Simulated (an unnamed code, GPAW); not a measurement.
# AgAs3 (model structure): optical spectrum from first principles

Aim: the dielectric function of AgAs3 (model structure), and the optical constants that follow from it. The cell was made here by substitution or stacking, whether or not such a phase is known. It was built so: All Au replaced by Ag and Sb replaced by As in the Im-3m structure of Sb3Au. The cell is first relaxed with the unnamed code.

Method: DFT, LDA, plane-wave PAW (GPAW data sets), scalar-relativistic, RPA, optical limit, in GPAW 26.7.0.

This is a report of a sequence of runs, with most program output left out.

**1. The structure**

It takes space group Im-3m (No. 229, cubic). Conventional cell: a = 5.575 Å, b = 5.575 Å, c = 5.575 Å, α = 90.00°, β = 90.00°, γ = 90.00°. Ag has 6 As at 2.79 Å nearest. As has 4 As at 2.79 Å and 2 Ag at 2.79 Å nearest. All Au replaced by Ag and Sb replaced by As in the Im-3m structure of Sb3Au. Farther neighbours are not listed.

As a file:

```cif
data_structure
_symmetry_space_group_name_H-M 'P 1'
_symmetry_Int_Tables_number 1
_cell_length_a 4.8284
_cell_length_b 4.8284
_cell_length_c 4.8284
_cell_angle_alpha 109.471
_cell_angle_beta 109.471
_cell_angle_gamma 109.471
_cell_volume 86.65
loop_
_atom_site_label
_atom_site_type_symbol
_atom_site_fract_x
_atom_site_fract_y
_atom_site_fract_z
_atom_site_occupancy
Ag1 Ag 0.00000 0.00000 0.00000 1
As2 As 0.50000 0.50000 0.00000 1
As3 As 0.50000 0.00000 0.50000 1
As4 As 0.00000 0.50000 0.50000 1
```

**2. Relaxation**

The structure was built or cut out here, so it is relaxed before any spectrum is computed.

This step: DFT, LDA, plane-wave PAW, default files, scalar-relativistic, relaxation (unnamed code).

Input file input.yaml:

```yaml
crystal:
  lattice:
    - [-2.7876745, 2.7876745, 2.7876745]
    - [2.7876745, -2.7876745, 2.7876745]
    - [2.7876745, 2.7876745, -2.7876745]
  atoms:
    - { symbol: Ag, position: [0.0, 0.0, 0.0] }
    - { symbol: As, position: [0.5, 0.5, 0.0] }
    - { symbol: As, position: [0.5, 0.0, 0.5] }
    - { symbol: As, position: [0.0, 0.5, 0.5] }
kpoints:
  mp_grid: { grid: [6, 6, 6] }
scf:
  occupations: { method: fermi_dirac, width: 0.05 }
hamiltonian:
  xc: lda
output:
  forces: true
  stress: true
relax:
  f_tol: 0.02
  max_steps: 50
  cell: {}
```

Started as:

```
$ dft run input.yaml --threads 1 --pin off --max-ram 4096MiB --backend cpu --events-out ev --progress --plain --runs-dir out
```

Run time: 12 s. Hardware: 1 thread of Arm Neoverse V1, shared host; peak memory 0.36 GiB.

The steps of the relaxation:

```
step  energy less that of the first step (eV)  largest force component (eV/Å)  pressure (GPa)  volume (Å³)
   1                                   0.0000                          0.0000          -11.02        86.65
   2                                  -0.5077                          0.0000           -0.82        74.59
   3                                  -0.5093                          0.0000            0.29        73.76
   4                                  -0.5095                          0.0000            0.00        73.98
  5*                                  -0.5072                          0.0000           -0.01        73.98
```

Relaxation steps marked * repeat the geometry before them on a plane-wave basis chosen anew for their cell, so energy and pressure can jump there.

The run keeps the 48 symmetry operations that it works with, so distortions that break them were not tested.

```
conventional cell, symmetrised  before  after   change
                         a (Å)   5.575  5.289   -5.1 %
                         b (Å)   5.575  5.289   -5.1 %
                         c (Å)   5.575  5.289   -5.1 %
              volume (Å³/atom)   21.66  18.49  -14.6 %
```

Final coordinates:

```
Ag As
1.0
    -2.64449    2.64449    2.64449
     2.64449   -2.64449    2.64449
     2.64449    2.64449   -2.64449
Ag As
1 3
Cartesian
  0.0000 0.0000 0.0000
  0.0000 0.0000 2.6445
  0.0000 2.6445 0.0000
  2.6445 0.0000 0.0000
```

The relaxation ends with a pressure of -0.01 GPa.

**3. Ground state**

The self-consistent density comes first; it also tells whether there is a gap, which decides the occupations and the need for a Drude term.

This step: DFT, LDA, plane-wave PAW (GPAW data sets), scalar-relativistic, ground state (GPAW 26.7.0).

Input file gs.py:

```python
from ase import Atoms
from ase.dft.bandgap import bandgap
from gpaw import GPAW, PW, FermiDirac

atoms = Atoms(['Ag', 'As', 'As', 'As'],
              cell=[[-2.644494724500, 2.644494724500, 2.644494724500],
                    [2.644494724500, -2.644494724500, 2.644494724500],
                    [2.644494724500, 2.644494724500, -2.644494724500]],
              scaled_positions=[[1.000000000000, 0.000000000000, 0.000000000000],
                                [0.500000000000, 0.500000000000, 0.000000000000],
                                [0.500000000000, 0.000000000000, 0.500000000000],
                                [0.000000000000, 0.500000000000, 0.500000000000]],
              pbc=[True, True, True])
atoms.calc = GPAW(mode=PW(450), xc='LDA', kpts={'size': (6, 6, 6), 'gamma': True},
                  occupations=FermiDirac(0.05), maxiter=150, txt='gs.txt')
print('energy (eV)', atoms.get_potential_energy())
print('Fermi level (eV)', atoms.calc.get_fermi_level())
print('valence electrons', atoms.calc.get_number_of_electrons())
print('gap (eV)', bandgap(atoms.calc, output=None)[0])
print('direct gap (eV)', bandgap(atoms.calc, direct=True, output=None)[0])
atoms.calc.write('gs.gpw')
```

Started as:

```
$ OMP_NUM_THREADS=1 python gs.py
```

This step gave:

```
energy       : -19.48 eV
Fermi energy : 7.748 eV
electrons    : 32
```

There are states at the Fermi level within the smearing, so the occupations stay smeared and the carriers get a Drude term.

**4. Bands for the response**

At the fixed density, many empty bands are solved on the mesh of the response, since the spectrum sums over them.

This step: DFT, LDA, plane-wave PAW (GPAW data sets), scalar-relativistic, bands at fixed density (GPAW 26.7.0).

Input file nscf.py:

```python
from ase.dft.bandgap import bandgap
from gpaw import GPAW, FermiDirac

calc = GPAW('gs.gpw').fixed_density(kpts={'size': (12, 12, 12), 'gamma': True}, nbands=58, convergence={'bands': 52},
                                    occupations=FermiDirac(0.05), txt='nscf.txt')
print('gap (eV)', bandgap(calc, output=None)[0])
print('direct gap (eV)', bandgap(calc, direct=True, output=None)[0])
print('top band over the Fermi level (eV)', min(calc.get_eigenvalues(kpt=k)[51] for k in range(len(calc.get_ibz_k_points()))) - calc.get_fermi_level())
calc.write('full.gpw', mode='all')
```

Started as:

```
$ OMP_NUM_THREADS=1 python nscf.py
```

**5. Dielectric function, RPA**

Transitions between filled and empty bands, summed over the zone, give the optical response, so mesh, band count and broadening shape it.

The induced potential is part of this response.

This step: DFT, LDA, plane-wave PAW (GPAW data sets), scalar-relativistic, RPA, optical limit (GPAW 26.7.0).

Input file df.py:

```python
from gpaw.response.df import DielectricFunction

df = DielectricFunction('full.gpw', frequencies={'type': 'nonlinear', 'domega0': 0.03, 'omega2': 8},
                        ecut=50,
                        eta=0.05,
                        nbands=52,
                        rate=0.2,
                        txt='df.txt')
for direction in ['x']:
    df.get_dielectric_function(xc='RPA', direction=direction, filename=f'df_{direction}.csv')
```

Started as:

```
$ OMP_NUM_THREADS=1 python df.py
```

Numbers from this step:

```
centre of weight of the strongest loss peak in the window : 20.26 eV
```

Some rows of df_x.csv (energy; Re and Im without local fields; Re and Im with them):

```text
0.000000, 2944.099298, -0.000000, 2943.488395, -0.000000
0.555532, -294.377102, 292.482254, -295.224468, 292.405463
1.143969, -96.709619, 51.320175, -97.230218, 50.943304
1.768324, -60.695935, 20.171949, -61.012541, 20.196565
2.431988, -26.017504, 7.897490, -26.210806, 7.728192
3.138794, -11.153758, 9.617219, -11.280246, 9.147362
3.893091, -8.632522, 7.096999, -8.549429, 7.021296
4.699832, -7.324927, 3.668822, -7.689952, 3.798914
5.564682, -4.663132, 3.573628, -5.083511, 3.512828
6.494155, -2.174385, 3.273324, -2.641904, 2.950203
7.495775, -2.758924, 3.368557, -2.865618, 2.910042
8.578281, -2.094144, 3.593221, -1.819107, 2.876375
9.751884, -2.150925, 1.979377, -1.979228, 1.837181
11.028587, -1.582252, 1.654916, -1.386317, 1.474803
12.422601, -1.442359, 1.551681, -0.965593, 1.423065
13.950874, -0.998538, 0.746404, -0.822317, 0.811529
15.633783, -0.512074, 0.506266, -0.499881, 0.585144
17.496047, -0.217285, 0.487382, -0.198499, 0.461905
19.567954, -0.061571, 0.328297, 0.062771, 0.379652
21.887015, 0.160911, 0.221608, 0.191477, 0.261149
24.500258, 0.327090, 0.189982, 0.351246, 0.226740
```

The Im ε, E ∥ x has structure finer than the step of the table below, so its rows give means over 0.5 eV, whole bins alone (the curve runs from 0.619 to 25.0 eV). Peaks (eV: height): 1.28: 58.5, 1.49: 54.2.

Sum at mesh points, not converged in k. The Im ε, E ∥ x by photon energy; means over each step:

```
photon energy (eV)  Im ε, E ∥ x
               1.0         87.7
               1.5         47.4
               2.0         14.4
               2.5         7.76
               3.0         8.04
               3.5         8.10
               4.0         5.41
               4.5         4.27
               5.0         3.19
               5.5         4.22
               6.0         3.83
               6.5         3.24
               7.0         3.51
               7.5         2.87
               8.0         2.66
               8.5         2.51
               9.0         2.43
               9.5         2.14
              10.0         1.75
              10.5         1.68
              11.0         1.45
              11.5         1.46
              12.0         1.43
              12.5         1.45
              13.0         1.29
              13.5         1.12
              14.0        0.813
              14.5        0.812
              15.0        0.737
              15.5        0.614
              16.0        0.565
              16.5        0.515
              17.0        0.492
              17.5        0.446
              18.0        0.426
              18.5        0.412
              19.0        0.365
              19.5        0.370
              20.0        0.395
              20.5        0.337
              21.0        0.314
              21.5        0.294
              22.0        0.261
              22.5        0.266
              23.0        0.240
              23.5        0.231
              24.0        0.227
              24.5        0.224
```

Values under 1 per cm are given as 1; sum at mesh points, not converged in k. The absorption coefficient, E ∥ x by photon energy:

photon energy (eV), log10 absorption coefficient, E ∥ x (1/cm) and a bar from the least value:
```
    1.010        6.1 #######################
    1.486        6.1 ########################
    1.985        6.1 ##########################
    2.508        6.1 ########################
    3.018        6.1 ######################
    3.510        6.1 ###########################
    3.980        6.1 ##########################
    4.516        6.1 #######################
    4.981        6.1 #####################
    5.515        6.1 ##########################
    6.021        6.1 ########################
    6.494        6.1 #######################
    6.985        6.1 ##########################
    7.496        6.2 ###########################
    8.026        6.1 #########################
    8.516        6.1 ##########################
    9.023        6.2 ###########################
    9.483        6.2 ###########################
   10.026        6.2 ############################
   10.519        6.2 ############################
   11.029        6.2 ############################
   11.479        6.1 ##########################
   12.023        6.1 ##########################
   12.504        6.2 ###########################
   13.000        6.2 #############################
   13.512        6.2 ##############################
   14.040        6.1 ###########################
   14.493        6.1 ###########################
   14.960        6.1 ##########################
   15.536        6.1 #########################
   16.031        6.1 ########################
   16.541        6.1 ######################
   16.959        6.0 #####################
   17.496        6.0 ####################
   18.049        6.0 ##################
   18.504        6.0 #################
   18.969        5.9 ##############
   19.447        5.9 #############
   20.061        5.9 ################
   20.438        5.9 ############
   20.953        5.8 ##########
   21.482        5.8 #########
   22.024        5.8 #####
   22.440        5.7 ####
   23.009        5.7 #
   23.446        5.7 ##
   24.042        5.7 
   24.500        5.7
```

The Im ε, E ∥ x has structure finer than the step of the table below, so its rows give means over 1 eV, whole bins alone (the curve runs from 0.619 to 25.0 eV). Peaks (eV: height): without local fields 1.3: 59.3, 1.5: 55.3; with local fields 1.3: 58.5, 1.5: 54.2.

Sum at mesh points, not converged in k. Table of Im ε, E ∥ x by photon energy; means over each step:

```
photon energy (eV)  without local fields  with local fields
                 2                  19.7               19.6
                 3                  8.56               8.28
                 4                  5.14               5.16
                 5                  4.02               3.96
                 6                  3.84               3.59
                 7                  3.89               3.38
                 8                  3.14               2.58
                 9                  2.86               2.42
                10                  2.10               1.86
                11                  1.77               1.50
                12                  1.72               1.44
                13                  1.26               1.31
                14                 0.744              0.864
                15                 0.571              0.723
                16                 0.498              0.559
                17                 0.465              0.490
                18                 0.442              0.428
                19                 0.374              0.373
                20                 0.315              0.377
                21                 0.255              0.315
                22                 0.224              0.267
                23                 0.203              0.247
                24                 0.189              0.226
```

The reflectivity at normal incidence, E ∥ x has structure finer than the step of the table below, so its rows give means over 0.5 eV, whole bins alone (the curve runs from 0.619 to 25.0 eV). Peaks (eV: height): 1.77: 92.5, 3.55: 81.3, 4.16: 82.8, 4.79: 79.2, 5.56: 65.8, 6.28: 61.0, 9.75: 51.0.

Sum at mesh points, not converged in k. The reflectivity at normal incidence, E ∥ x by photon energy; means over each step:

```
photon energy (eV)  reflectivity at normal incidence, E ∥ x (%)
               1.0                                         90.9
               1.5                                         87.6
               2.0                                         91.3
               2.5                                         88.4
               3.0                                         77.8
               3.5                                         76.7
               4.0                                         76.3
               4.5                                         71.3
               5.0                                         65.7
               5.5                                         56.5
               6.0                                         54.9
               6.5                                         51.8
               7.0                                         49.8
               7.5                                         50.6
               8.0                                         48.8
               8.5                                         44.2
               9.0                                         46.1
               9.5                                         45.9
              10.0                                         46.7
              10.5                                         44.0
              11.0                                         43.1
              11.5                                         39.1
              12.0                                         36.0
              12.5                                         37.0
              13.0                                         40.6
              13.5                                         44.3
              14.0                                         45.3
              14.5                                         41.2
              15.0                                         40.7
              15.5                                         42.0
              16.0                                         39.1
              16.5                                         36.0
              17.0                                         34.2
              17.5                                         32.0
              18.0                                         28.0
              18.5                                         26.3
              19.0                                         23.5
              19.5                                         19.4
              20.0                                         18.4
              20.5                                         18.5
              21.0                                         16.2
              21.5                                         14.9
              22.0                                         12.7
              22.5                                         10.9
              23.0                                         9.75
              23.5                                         8.71
              24.0                                         7.34
              24.5                                         6.73
```

The loss function −Im 1/ε at q → 0, E ∥ x has structure finer than the step of the table below, so its rows give means over 1 eV, whole bins alone (the curve runs from 0.619 to 25.0 eV). Peaks (eV: height): 19.0: 2.85, 20.6: 2.82.

Sum at mesh points, not converged in k. The loss function −Im 1/ε at q → 0, E ∥ x by energy loss; means over each step:

```
energy loss (eV)  loss function −Im 1/ε at q → 0, E ∥ x
               2                                0.00768
               3                                 0.0298
               4                                 0.0449
               5                                 0.0976
               6                                  0.138
               7                                  0.180
               8                                  0.226
               9                                  0.258
              10                                  0.303
              11                                  0.400
              12                                  0.487
              13                                  0.483
              14                                  0.596
              15                                  0.786
              16                                   1.14
              17                                   1.60
              18                                   2.16
              19                                   2.65
              20                                   2.57
              21                                   2.73
              22                                   2.39
              23                                   1.90
              24                                   1.43
```

At chosen wavelengths:

```
wavelength (nm)     n       k  R (%)     1/α
           1550  4.73  14.512   92.2  8.5 nm
           1064  2.49   9.758   90.7  8.7 nm
            800  2.75   8.567   87.4  7.4 nm
            633  1.05   6.850   91.8  7.4 nm
            450  0.85   4.268   84.4  8.4 nm
            308  0.94   3.423   75.7  7.2 nm
            248  0.87   2.274   59.8  8.7 nm
```

A polished face would reflect 90 % of daylight and look near white (CIE x = 0.318, y = 0.338 under D65).

**6. What came out**

```yaml
centre_of_weight_of_the_strongest_loss_peak_in_the_window_first_axis: 20.3 eV
```

**Reading.** At this level (LDA, RPA) AgAs3 is a metal. The mesh is too coarse to trust the carriers' weight, the reflectivity or the colour to better than tens of per cent. The cell shrank by 14.6 % in volume. A polished face would reflect 90 % of daylight and look near white (CIE x = 0.318, y = 0.338 under D65). The carriers' damping of 0.2 eV is typed, not computed; it shapes the response at the lowest energies. In this version of GPAW the matrix elements of the optical limit are incomplete, which can lower ε − 1 by up to a tenth where first-row anions or d states rule, and shift it by more in d metals. GPAW's carrier term has the form −ωp²/(ω + i·rate)², which damps like twice the rate and fails at low energy, so the curves leave the lowest energies out. The sum runs over mesh points 0.14 Å⁻¹ apart with no interpolation, so peaks are partly noise of the mesh, and the Drude plasma energy, a sum over the Fermi surface, isn't converged.

[Machine, clock and banner lines and Python warnings are left out of the logs.]

[Logs are printed without paths, hosts, clocks, repeated set-up lines and the standing remarks that a program may print on its own settings, such as how far it seeks lower states.]

[Hosts, paths, dates, database ids (printed as entryN), source tags and the programs' standing remarks are cut or masked in the printed files.]
